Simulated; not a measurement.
# The (111) face of fcc Al (6-atom slab): surface electronic structure, part 2 of 2

How far below the vacuum do the levels of the (111) face of fcc Al (6-atom slab) lie, and where along the normal do they sit?

What experiments report for this system:
- Work function, clean Al(111): 4.24 eV (quoted literature experimental value). Quoted in “Microstructure, Corrosion and Mechanical Properties of TiC Particles/Al-5Mg Composite Fillers for Tungsten Arc Welding of 5083 Aluminum Alloy”, 2019, pmc:6766326.

DFT, PBEsol, plane-wave PAW, default files, scalar-relativistic.

So far, work function, upper face (eV): step 2 (relaxation) 4.21.

### 3. Bands by layer

This is the main run. States are solved along the surface zone's path and weighed by where they lie along the normal, since photoemission sees the top layers.

The input, input.yaml:

```yaml
crystal:
  lattice:
    - [2.8635066922, 0.0, 0.0]
    - [1.4317533461, 2.4798695393, 0.0]
    - [0.0, 0.0, 27.6902171181]
  atoms:
    - { symbol: Al, position: [0.0, 0.0, 0.7089328402] }
    - { symbol: Al, position: [0.3333333333, 0.3333333333, 0.6247607375] }
    - { symbol: Al, position: [0.6666666667, 0.6666666667, 0.54221786] }
    - { symbol: Al, position: [0.0, 0.0, 0.45778214] }
    - { symbol: Al, position: [0.3333333333, 0.3333333333, 0.3752392625] }
    - { symbol: Al, position: [0.6666666667, 0.6666666667, 0.2910671598] }
kpoints:
  mp_grid: { grid: [18, 18, 1] }
scf:
  occupations: { method: fermi_dirac, width: 0.05 }
  n_extra_bands: 8
hamiltonian:
  xc: pbesol
  pseudopotentials: { kind: paw }
output:
  forces: true
  write_potential: true
  volumetric_format: []
  efg: { contact_densities: true }
  dos:
    projected: true
    de: 0.05
    e_range: [-30, 12]
    method: { smearing: { sigma: 0.15, scheme: gaussian } }
  eigenstates:
    kpoints:
      - [-0.33333333, 0.33333333, 0.0]
      - [-0.36666667, 0.31666667, 0.0]
      - [-0.4, 0.3, 0.0]
      - [-0.43333333, 0.28333333, 0.0]
      - [-0.46666667, 0.26666667, 0.0]
      - [0.5, 0.25, 0.0]
      # [... 40 more points ...]
      - [-0.36666667, 0.26666667, 0.0]
      - [-0.35, 0.3, 0.0]
    e_range: [-8.0, 4.0]
    unfold:
      supercell_matrix: [[1, 0, 0], [0, 1, 0], [0, 0, 1]]
      layers:
        axis: 3
        edges: [0.146611, 0.41651, 0.41661, 0.583389, 0.583489, 0.853388]
```

Started as:

```sh
$ dft run input.yaml --threads 4 --pin off --max-ram 10240MiB --backend cpu --events-out ev --progress --plain --runs-dir out
```

Numbers of over 12 decimals in the logs are rounded to 6 here.

The log of the run:

```text
[...]
Crystal: 6 atoms, lattice volume = 196.632 Å³
Basis set: ecut = 420 eV, 3849 PW (Γ), exchange–correlation on 40×40×384 points (8 copies of the dense FFT grid, shifted against one another)
Bands: 17, of which v1, the nominal top of the filled ones, is band 9 counted from 1 (8 counted from 0)
Symmetry: 12 space group operations
[...]
k-points: 37 of 324
[...]
SCF iter   1: F=—  HF=-3146.427366 eV  |F-HF|=—  |Δ(HF+E_count)|=         —  Δρ=1.26e-3  dr2=5.71e-2  ethr=1.77e-3  ⟨swp⟩=9.2  Hψ=4856  notcnv=0  defer=5
[...]
SCF iter   6: F=-3146.426072 eV  HF=-3146.426072 eV  |F-HF|=9.00e-9  |Δ(HF+E_count)|=   2.77e-7  Δρ=1.83e-6  dr2=2.11e-8  ethr=5.56e-10  ⟨swp⟩=17.9  Hψ=5658  notcnv=0
SCF 1 converged in 6 iterations: F = -3146.426072 eV  dr2 = 2.11e-8
[...]
NSCF: frozen V_eff on 48 k-points
[...]
SCF converged after 6 iterations
Free energy (F): -3146.426072 eV
[...]
Internal energy: -3146.402814 eV  (E = F + TS)
E sigma→0 (E₀):  -3146.414443 eV
Entropy (-TS):   -0.023258 eV (-3.876 meV/atom)
Fermi energy:    1.946559 eV
[...]
--- Forces (eV/Å), atoms counted from 1 ---
  atom   1  Al    -0.00000000     0.00000000    -0.00595707
  atom   2  Al     0.00000000     0.00000000     0.05236765
  atom   3  Al    -0.00000000    -0.00000000    -0.09347783
  atom   4  Al     0.00000000     0.00000000     0.09347783
  atom   5  Al    -0.00000000    -0.00000000    -0.05236765
  atom   6  Al    -0.00000000    -0.00000000     0.00595707
  max |Σ_I F_I| component: 6.79e-18 eV/Å
--- PAW observables at the nuclei: V_zz in 10²¹ V/m², potentials from the cell's mean, atoms counted from 1 ---
  atom   1  Al V_zz =    +1.184537   η = 0.0000   by run symmetry: allowed
            electrostatic potential = -1222.479590 V   contact ρ = 10047.171569 e/Å³
  atom   2  Al V_zz =    -0.443724   η = 0.0000   by run symmetry: allowed
            electrostatic potential = -1222.668752 V   contact ρ = 10045.429005 e/Å³
  atom   3  Al V_zz =    -0.131566   η = 0.0000   by run symmetry: allowed
            electrostatic potential = -1222.650171 V   contact ρ = 10045.528339 e/Å³
  atom   4  Al V_zz =    -0.131566   η = 0.0000   by run symmetry: allowed
            electrostatic potential = -1222.650171 V   contact ρ = 10045.528339 e/Å³
  atom   5  Al V_zz =    -0.443724   η = 0.0000   by run symmetry: allowed
            electrostatic potential = -1222.668752 V   contact ρ = 10045.429005 e/Å³
  atom   6  Al V_zz =    +1.184537   η = 0.0000   by run symmetry: allowed
            electrostatic potential = -1222.479590 V   contact ρ = 10047.171569 e/Å³
--- Band table (eV; the first three rows and the last of 37) ---
  k-point 0: bands = [... 5 lower, -3.4068, -1.7091, 0.4167, 2.5241, 4.4119, 5.5883, 6.4025, 6.5523, ... 4 higher]
  k-point 1: bands = [... 5 lower, -3.3342, -1.6398, 0.4860, 2.5922, 4.4797, 5.6603, 6.4735, 6.6234, ... 4 higher]
  k-point 2: bands = [... 5 lower, -3.1167, -1.4320, 0.6931, 2.7948, 4.6800, 5.8737, 6.6825, 6.8323, ... 4 higher]
  k-point 36: bands = [... 5 lower, -0.6859, -0.1013, 0.1097, 0.1097, 0.5689, 1.2717, 1.2717, 2.7429, ... 4 higher]
```

Wall time 4.5 s (4 threads of Arm Neoverse V2, shared host); peak memory 0.51 GiB; 16 s of CPU time.

In the SCF lines HF is the Harris–Foulkes energy and dr2 the Hartree energy of the density residual, in eV; the loop may stop once dr2 is under the threshold and the program's other checks hold. Hψ counts applications of the Hamiltonian.

This step gave:

* free energy: -3146.4261 eV
* energy at zero smearing: -3146.4144 eV
* smearing term TS: 0.02326 eV
* Fermi energy: 1.947 eV
* zero of energy: Fermi level
* share of occupied states in no projected shell: 0.0156 of the occupied states in the window
* DOS at the Fermi level: 2.805 states/eV/cell
* work function, upper face: 4.136 eV
* work function, lower face: 4.136 eV

A(k,E), total over k along the path and E. Zero: Fermi level.

Ten even steps from '0' (0.02 eV⁻¹) to '9' (5.00 eV⁻¹), each cell a mean:
```
143345310000000000111214654462
243355112000000013333121001421
535463001210001220232121013224
434753000023332000031214666345
114440200000000000222321101410
244630020000000002123221001662
654520002100000021013331135535
357302000221012200013224541154
776211200002221000022321101366
684020110000000000201331123347
961101021000000002002323333367
921101002200000120020333323649
432110200132223200200243355375
122120120001110001101055524750
021101012000000012011135577610
022111101210000210020125775000
003220200023332100201124310000
002211020000000002111131000000
001221002000000021021220000000
000321200210001210212200000000
000132120013332001122200000000
000022212000000012122100000000
```
Columns: k along the path (Å⁻¹) from 0 to 3.46; rows upwards: E (eV) from -7.7 to 2.13.

A(k,E), top over k along the path and E. Zero: Fermi level.

Ten even steps from '0' (0.01 eV⁻¹) to '9' (1.71 eV⁻¹), each cell a mean:
```
144345320000000000111215654462
253355122000000013333121002532
544462001310001320242121013224
433753100023332000031224665346
114440210000000000222331101310
245620020000000002123221001662
654420003100000031013331235536
347302000231112300013224542163
775111200002321000022322101355
673020110000000001201231123348
951101021000000012002323333258
721101002200000120020333322549
331110200132223200210243355373
122120120001110001102045534740
021102012000000012011125677400
013111101210000220020125653000
002220200023332100201123210000
001211020000000002111130000000
000221003000000021021310000000
000221200320001310212200000000
000032120013332001112200000000
000022212000000011122000000000
```
Columns: k along the path (Å⁻¹) from 0 to 3.46; rows upwards: E (eV) from -7.7 to 2.13.

A(k,E), middle over k along the path and E. Zero: Fermi level.

Ten even steps from '0' (0.01 eV⁻¹) to '9' (2.08 eV⁻¹), each cell a mean:
```
122233310000000000111113442341
132234111000000012232111001211
324333000100000110222011003113
223543000012221000021113445223
012240100000000000122211101410
122430010000000001112210000431
333620001000000010012221123423
346301000110001100012112321143
756100100001110000012211000265
463010110000000000101221012235
670001011000000001002212223255
921101001100000110010323322429
421000100121112100100132344257
221110010000000001101043322571
021101001000000011000133235710
021111001200000110010124696000
002110100012222000101115510000
002111010000000001001121000000
001111001000000010011120000000
000311100110000100101200000000
000121120011211001111200000000
000031101000000011112100000000
```
Columns: k along the path (Å⁻¹) from 0 to 3.46; rows upwards: E (eV) from -7.7 to 2.13.

Peaks of A(k,E) at the labelled points: for each region the eleven nearest the zero at most, each over 6 % of that point's highest, and the highest may be left out; weight and spread sum the levels within three half widths or 0.3 eV, so near peaks share levels. Peaks of the spectral function, the first 40 of 65 rows:

| point | weight on | E (eV) | A (1/eV) | weight near the peak | rms spread of levels (eV) |
| --- | --- | --- | --- | --- | --- |
| K | total | -3.18 | 10.02 | 3 | 0.006 |
| K | total | -2.74 | 8.334 | 3 | 0.058 |
| K | total | -2.02 | 4.809 | 3 | 0.099 |
| K | total | -1.84 | 7.341 | 3 | 0.099 |
| K | total | -1.38 | 3.774 | 1 | 0 |
| K | total | -0.68 | 6.562 | 2 | 0 |
| K | total | 0.8 | 6.792 | 3 | 0.136 |
| K | total | 1.08 | 3.96 | 3 | 0.136 |
| K | top | -3.18 | 2.228 | 0.637 | 0.006 |
| K | top | -2.74 | 3.342 | 1.231 | 0.057 |
| K | top | -2.04 | 1.787 | 0.992 | 0.104 |
| K | top | -1.84 | 2.234 | 0.992 | 0.104 |
| K | top | -1.38 | 1.12 | 0.29 | 0 |
| K | top | -0.68 | 2.475 | 0.758 | 0 |
| K | top | 0.8 | 2.503 | 1.066 | 0.133 |
| K | top | 1.08 | 1.314 | 1.066 | 0.133 |
| K | middle | -3.18 | 5.56 | 1.725 | 0.007 |
| K | middle | -2.74 | 1.645 | 0.537 | 0.06 |
| K | middle | -1.84 | 2.873 | 1.016 | 0.082 |
| K | middle | -1.38 | 1.531 | 0.419 | 0 |
| K | middle | -0.68 | 1.609 | 0.483 | 0 |
| K | middle | 0.8 | 1.783 | 0.867 | 0.142 |
| K | middle | 1.08 | 1.33 | 0.867 | 0.142 |
| Γ | total | -7.08 | 3.191 | 1 | 0 |
| Γ | total | -5.36 | 3.195 | 1 | 0 |
| Γ | total | -3.66 | 3.201 | 1 | 0 |
| Γ | total | -1.52 | 3.173 | 1 | 0 |
| Γ | total | 0.58 | 3.204 | 1 | 0 |
| Γ | top | -7.08 | 1.182 | 0.37 | 0 |
| Γ | top | -5.36 | 1.121 | 0.351 | 0 |
| Γ | top | -3.66 | 1.144 | 0.357 | 0 |
| Γ | top | -1.52 | 1.182 | 0.373 | 0 |
| Γ | top | 0.58 | 1.179 | 0.368 | 0 |
| Γ | middle | -7.08 | 0.826 | 0.259 | 0 |
| Γ | middle | -5.36 | 0.953 | 0.298 | 0 |
| Γ | middle | -3.66 | 0.91 | 0.284 | 0 |
| Γ | middle | -1.52 | 0.807 | 0.254 | 0 |
| Γ | middle | 0.58 | 0.832 | 0.26 | 0 |
| M | total | -5.08 | 6.681 | 2 | 0.004 |
| M | total | -4.6 | 6.231 | 2 | 0.03 |

The DOS has structure finer than the step of the table below, so its rows give means over 0.5 eV, whole bins alone (the curve runs from -12.8 to 2.02 eV). Peaks (eV: height): total -5.08: 2.44, -3.08: 2.76, -1.38: 2.65, -0.57: 3.59, -0.07: 2.94, 1.02: 3.16, 1.73: 3.16; Al 3p -3.08: 2.05, -1.98: 1.86, -1.38: 1.79, -0.57: 2.32, -0.07: 1.97, 1.32: 2.02, 1.73: 2.11; Al 3s -5.08: 0.857, -4.38: 0.780, -3.88: 0.730, -1.07: 0.831, -0.57: 1.12, -0.07: 0.824, 1.02: 0.954.

Table of DOS by E, zero at the Fermi level; means over each step; values in states/eV/cell:

| E (eV) | total | Al 3p | Al 3s |
| --- | --- | --- | --- |
| -12.0 | 0 | 0 | 0 |
| -11.5 | 2.6e-4 | 3.5e-5 | 2.3e-4 |
| -11.0 | 0.128 | 0.0276 | 0.0999 |
| -10.5 | 0.429 | 0.164 | 0.264 |
| -10.0 | 0.604 | 0.304 | 0.299 |
| -9.5 | 0.814 | 0.462 | 0.351 |
| -9.0 | 0.939 | 0.575 | 0.362 |
| -8.5 | 1.05 | 0.660 | 0.388 |
| -8.0 | 1.20 | 0.774 | 0.426 |
| -7.5 | 1.32 | 0.872 | 0.442 |
| -7.0 | 1.42 | 0.922 | 0.491 |
| -6.5 | 1.54 | 1.01 | 0.521 |
| -6.0 | 1.60 | 1.06 | 0.524 |
| -5.5 | 1.51 | 0.988 | 0.512 |
| -5.0 | 2.12 | 1.36 | 0.749 |
| -4.5 | 1.73 | 1.12 | 0.591 |
| -4.0 | 2.08 | 1.40 | 0.652 |
| -3.5 | 1.98 | 1.37 | 0.582 |
| -3.0 | 2.49 | 1.84 | 0.617 |
| -2.5 | 2.11 | 1.57 | 0.508 |
| -2.0 | 2.26 | 1.72 | 0.499 |
| -1.5 | 2.31 | 1.57 | 0.680 |
| -1.0 | 2.15 | 1.38 | 0.696 |
| -0.5 | 2.83 | 1.86 | 0.859 |
| 0.0 | 2.64 | 1.79 | 0.714 |
| 0.5 | 2.31 | 1.50 | 0.679 |
| 1.0 | 3.02 | 1.91 | 0.898 |
| 1.5 | 2.96 | 1.92 | 0.803 |

This run's widths, added to any smearing of the DOS itself: Gaussian 0.1 eV, Lorentzian 0.05 eV plus 0.08 an eV of depth. Intensity against binding energy, zero at the Fermi level; values in % of the maximum within 13 eV:

| binding energy (eV) | 21.2 eV | 60 eV | 1486.7 eV | 2150 eV | 9251.7 eV |
| --- | --- | --- | --- | --- | --- |
| -1 | 1.69 | 1.70 | 1.68 | 1.68 | 1.67 |
| 0 | 44.0 | 45.9 | 43.7 | 43.5 | 43.1 |
| 1 | 71.7 | 71.1 | 71.6 | 71.7 | 71.8 |
| 2 | 58.5 | 68.1 | 56.7 | 55.5 | 53.3 |
| 3 | 65.4 | 71.2 | 64.2 | 63.4 | 61.8 |
| 4 | 64.0 | 63.1 | 64.0 | 63.9 | 63.8 |
| 5 | 64.1 | 59.9 | 64.6 | 64.9 | 65.4 |
| 6 | 51.1 | 48.0 | 51.3 | 51.4 | 51.6 |
| 7 | 45.8 | 41.9 | 46.2 | 46.4 | 46.7 |
| 8 | 38.9 | 34.5 | 39.5 | 39.8 | 40.2 |
| 9 | 31.7 | 26.1 | 32.7 | 33.1 | 33.8 |
| 10 | 23.4 | 17.0 | 24.8 | 25.4 | 26.4 |
| 11 | 10.4 | 6.74 | 11.2 | 11.6 | 12.2 |
| 12 | - | 2.16 | 3.12 | 3.20 | 3.33 |

Maxima picked by a test of local sharpness, so broad peaks and shoulders can be missing; peaks within 0.45 eV of a curve's cut are left out. Valence peaks, by row:

| photon energy (eV) | binding energy (eV) | height (% of the maximum within 13 eV) | main shell | its share (%) |
| --- | --- | --- | --- | --- |
| 21.2 | 5 | 64.42 | Al 3s | 82.07 |
| 21.2 | 3.95 | 64.35 | Al 3s | 79.72 |
| 21.2 | 3 | 65.51 | Al 3s | 74.98 |
| 21.2 | 2 | 58.64 | Al 3s | 72.03 |
| 21.2 | 1.15 | 78.41 | Al 3s | 79.87 |
| 21.2 | 0.55 | 100 | Al 3s | 80.03 |
| 21.2 | 0.15 | 73.86 | Al 3s | 76.58 |
| 60 | 5 | 60.22 | Al 3p | 52.19 |
| 60 | 3.9 | 63.72 | Al 3p | 56.62 |
| 60 | 3 | 71.29 | Al 3p | 63.29 |
| 60 | 2.8 | 71.36 | Al 3p | 64.94 |
| 60 | 2 | 68.35 | Al 3p | 67.01 |
| 60 | 1.15 | 79.41 | Al 3p | 56.38 |
| 60 | 0.55 | 100 | Al 3p | 56.88 |
| 60 | 0.15 | 78.98 | Al 3p | 62.58 |
| 1487 | 5 | 64.87 | Al 3s | 87.87 |
| 1487 | 3.95 | 64.29 | Al 3s | 86.22 |
| 1487 | 3 | 64.42 | Al 3s | 82.71 |
| 1487 | 2.05 | 56.89 | Al 3s | 80.73 |
| 1487 | 1.15 | 77.9 | Al 3s | 86.35 |
| 1487 | 0.55 | 100 | Al 3s | 86.55 |
| 1487 | 0.15 | 73.28 | Al 3s | 84.13 |
| 2150 | 5 | 65.17 | Al 3s | 91.77 |
| 2150 | 3.95 | 64.21 | Al 3s | 90.6 |
| 2150 | 3 | 63.53 | Al 3s | 88.06 |
| 2150 | 2.05 | 55.68 | Al 3s | 86.58 |
| 2150 | 1.15 | 77.79 | Al 3s | 90.69 |
| 2150 | 0.55 | 100 | Al 3s | 90.84 |
| 2150 | 0.15 | 72.67 | Al 3s | 89.1 |
| 9252 | 5 | 65.67 | Al 3s | 98.39 |
| 9252 | 3.95 | 64.06 | Al 3s | 98.15 |
| 9252 | 3 | 62 | Al 3s | 97.59 |
| 9252 | 2.05 | 53.59 | Al 3s | 97.26 |
| 9252 | 1.15 | 77.59 | Al 3s | 98.17 |
| 9252 | 0.55 | 100 | Al 3s | 98.2 |
| 9252 | 0.15 | 71.65 | Al 3s | 97.83 |

The planar mean, electrostatic potential oscillates, so the rows of the table below give means over windows of 2.31 Å about each position, cut where the curve ends. Its maxima inside the range that stand out by 2 % of the span (Å: eV): 9.2: -0.425, 11.5: -0.671, 13.8: -0.395, 16.2: -0.671, 18.5: -0.425. Its minima: 8.1: -7.30, 10.4: -7.39, 12.7: -7.37, 15.0: -7.37, 17.3: -7.39, 19.6: -7.30.

From the Fermi level. Table of planar mean, electrostatic potential by z; means over each step:

| z (Å) | planar mean, electrostatic potential (eV) |
| --- | --- |
| 1.16 | 4.14 |
| 3.46 | 4.13 |
| 5.77 | 3.60 |
| 8.08 | -4.44 |
| 10.39 | -4.64 |
| 12.70 | -4.63 |
| 15.01 | -4.64 |
| 17.32 | -4.63 |
| 19.63 | -4.42 |
| 21.94 | 3.63 |
| 24.25 | 4.13 |
| 26.56 | 4.14 |

Shapes are the site's partial DOS without matrix elements, which overweights lines from ligand s bands. Table of intensity by emission energy less the core level's binding energy, zero at the Fermi level; read off at these points; values in % of the unpolarised maximum:

| emission energy less the core level's binding energy (eV) | Al K-beta | Al K-beta, E along x | Al K-beta, E along y | Al K-beta, E along z | Al L2,3 |
| --- | --- | --- | --- | --- | --- |
| -12.50 | 2.85 | 2.93 | 2.93 | 2.69 | 2.54 |
| -12.00 | 3.77 | 3.86 | 3.86 | 3.58 | 3.87 |
| -11.50 | 5.40 | 5.52 | 5.52 | 5.16 | 7.07 |
| -11.00 | 8.48 | 8.65 | 8.65 | 8.13 | 14.7 |
| -10.50 | 13.5 | 13.8 | 13.8 | 12.9 | 24.6 |
| -10.00 | 19.7 | 20.3 | 20.3 | 18.6 | 31.5 |
| -9.50 | 26.4 | 27.0 | 27.0 | 25.0 | 36.5 |
| -9.00 | 32.8 | 33.7 | 33.7 | 31.0 | 40.2 |
| -8.50 | 39.0 | 40.0 | 40.0 | 37.0 | 44.3 |
| -8.00 | 44.6 | 46.0 | 46.0 | 41.9 | 47.8 |
| -7.50 | 49.5 | 51.5 | 51.5 | 45.3 | 50.2 |
| -7.00 | 54.5 | 56.6 | 56.6 | 50.3 | 55.3 |
| -6.50 | 59.2 | 61.8 | 61.8 | 53.9 | 59.2 |
| -6.00 | 62.8 | 66.6 | 66.6 | 55.1 | 61.0 |
| -5.50 | 66.5 | 71.3 | 71.3 | 56.8 | 65.3 |
| -5.00 | 71.7 | 77.3 | 77.3 | 60.5 | 74.8 |
| -4.50 | 75.6 | 82.2 | 82.2 | 62.5 | 72.7 |
| -4.00 | 82.5 | 88.9 | 88.9 | 69.6 | 74.8 |
| -3.50 | 89.5 | 91.9 | 91.9 | 84.6 | 71.5 |
| -3.00 | 98.8 | 100 | 100 | 96.2 | 71.4 |
| -2.78 | 100.0 | 101 | 101 | 97.5 | 69.5 |
| -2.50 | 98.4 | 99.3 | 99.3 | 96.6 | 63.9 |
| -2.00 | 98.2 | 98.5 | 98.5 | 97.5 | 62.6 |
| -1.50 | 96.7 | 92.0 | 92.0 | 106 | 79.7 |
| -1.08 | 93.5 | 84.1 | 84.1 | 112 | 87.6 |
| -1.00 | 92.9 | 83.5 | 83.5 | 111 | 87.4 |
| -0.50 | 93.7 | 87.4 | 87.4 | 103 | 99.1 |
| 0.00 | 59.0 | 52.8 | 52.8 | 62.5 | 48.3 |
| 0.50 | 18.4 | 16.4 | 16.4 | 19.1 | 3.46 |
| 1.00 | 8.23 | 7.70 | 7.70 | 8.59 | 1.44 |

The spectra weight each projected shell by its atomic cross section (Dirac–Hartree–Slater) and angular factor, for linear light with the analyser at 10° from the polarisation. Broadening, on top of any smearing of the DOS itself: a Gaussian of 0.1 eV and a Lorentzian of 0.05 eV plus 0.08 times the binding energy (full widths), Fermi edge at 300 K. Each atom is damped by exp[−depth/(λ cos θ)], θ = 45° from the normal, λ from the universal curve. Curves are cut 10 eV under the photon energy, above any shell that the free atom's threshold puts out of reach, or at the lower edge of the window: 11.2 eV at 21.2 eV, 12.8 eV at 60 eV, 12.8 eV at 1486.7 eV, 12.8 eV at 2150 eV and 12.8 eV at 9251.7 eV. Dipole terms alone, which is rough above 3 keV; no background, satellites or final-state effects.

Share of each shell in the spectrum's area (%), by photon energy:

| shell | 21.2 eV | 60 eV | 1486.7 eV | 2150 eV | 9251.7 eV |
| --- | --- | --- | --- | --- | --- |
| Al 3s | 80.3 | 44.4 | 86.6 | 90.9 | 98.2 |
| Al 3p | 19.7 | 55.6 | 13.4 | 9.1 | 1.8 |

Regions along c: top from 16.2 to 23.6 Å, middle from 11.5 to 16.2 Å.

States with weight above 0.08 nearest the zero at K of the zone, within the window kept, -8.0 to 2.1 eV (levels that the program groups as degenerate share a row):

| E (eV) | weight, total | weight, top | weight, middle |
| --- | --- | --- | --- |
| -3.19 | 1.00 | 0.17 | 0.67 |
| -3.18 | 2.00 | 0.47 | 1.06 |
| -2.76 | 2.00 | 0.84 | 0.33 |
| -2.63 | 1.00 | 0.39 | 0.21 |
| -2.05 | 1.00 | 0.41 | 0.19 |
| -1.84 | 2.00 | 0.59 | 0.83 |
| -1.38 | 1.00 | 0.29 | 0.42 |
| -0.68 | 2.00 | 0.76 | 0.48 |
| 0.80 | 2.00 | 0.74 | 0.51 |
| 1.08 | 1.00 | 0.32 | 0.35 |

States with weight above 0.08 nearest the zero at Γ of the zone, within the window kept, -8.0 to 2.1 eV (levels that the program groups as degenerate share a row):

| E (eV) | weight, total | weight, top | weight, middle |
| --- | --- | --- | --- |
| -7.08 | 1.00 | 0.37 | 0.26 |
| -5.35 | 1.00 | 0.35 | 0.30 |
| -3.66 | 1.00 | 0.36 | 0.28 |
| -1.53 | 1.00 | 0.37 | 0.25 |
| 0.58 | 1.00 | 0.37 | 0.26 |

States with weight above 0.08 nearest the zero at M of the zone, within the window kept, -8.0 to 2.1 eV (levels that the program groups as degenerate share a row):

| E (eV) | weight, total | weight, top | weight, middle |
| --- | --- | --- | --- |
| -3.83 | 1.00 | 0.37 | 0.26 |
| -3.71 | 1.00 | 0.30 | 0.40 |
| -2.99 | 1.00 | 0.32 | 0.36 |
| -2.48 | 1.00 | 0.35 | 0.30 |
| -1.33 | 1.00 | 0.38 | 0.23 |
| -1.05 | 1.00 | 0.35 | 0.31 |
| 0.44 | 1.00 | 0.33 | 0.34 |
| 0.50 | 1.00 | 0.38 | 0.24 |
| 1.98 | 1.00 | 0.36 | 0.27 |
| 1.98 | 1.00 | 0.36 | 0.29 |

The largest force component on a free atom is 0.052 eV/Å, a little over the usual target of 0.03 eV/Å. The work function differs by 0.07 eV from that of the relaxation's coarser mesh, a measure of the mesh error. At the Fermi level the DOS is 2.81 states/eV a cell, and on the broadened curves Al 3p holds 67 % of the total there.

### 4. Summary of results

```yaml
work_function: 4.14 eV
```

**Reading.** The Fermi level of the (111) face of fcc Al (6-atom slab) lies 4.14 eV below the vacuum. No level with weight over 0.3 between −3.0 and 2.1 eV at the labelled points has over 36 % of its weight in the top region and under 6 % in the middle, the test used here for a surface state; levels near these limits can still be surface states of a thicker slab. At 21.2 eV the valence spectrum has its highest listed peaks within 10.8 eV at 0.1 eV (Al 3s), 0.6 eV (Al 3s), 1.1 eV (Al 3s), 3.0 eV (Al 3s) and 5.0 eV (Al 3s). At 1486.7 eV the valence spectrum has its highest listed peaks within 12.4 eV at 0.1 eV (Al 3s), 0.6 eV (Al 3s), 1.1 eV (Al 3s), 3.0 eV (Al 3s) and 5.0 eV (Al 3s). The shell named is the one with most of the intensity, cross sections included, not always the one with most states there. In the main run, from 1486.7 eV towards hard X-rays the Al 3s share grows by 12 points, as its cross section falls more slowly with photon energy than those of the shells it gains on. Against experiment, the work function is 4.14 eV here and 4.24 eV measured (quoted in “Microstructure, Corrosion and Mechanical Properties of TiC Particles/Al-5Mg Composite Fillers for Tungsten Arc Welding of 5083 Aluminum Alloy”, 2019, pmc:6766326), 0.10 eV lower in the calculation. Small or evenly spaced maxima in the DOS and spectra can be ripples of the k-mesh or the slab's few quantum-well levels. The slab's own atoms span 11.6 Å, so bulk bands appear as a few quantum-well levels, and states of the two faces can mix.

[Logs are printed without paths, hosts, clocks, repeated set-up lines and the standing remarks that a program may print on its own settings, such as how far it seeks lower states.]

[Hosts, paths, dates, database ids (printed as entryN), source tags and the programs' standing remarks are cut or masked in the printed files.]

[Maps of the electrostatic potential energy from the program leave out the sawtooth potential of an applied field or a dipole correction, so their vacuum need not be flat; work functions include it.]
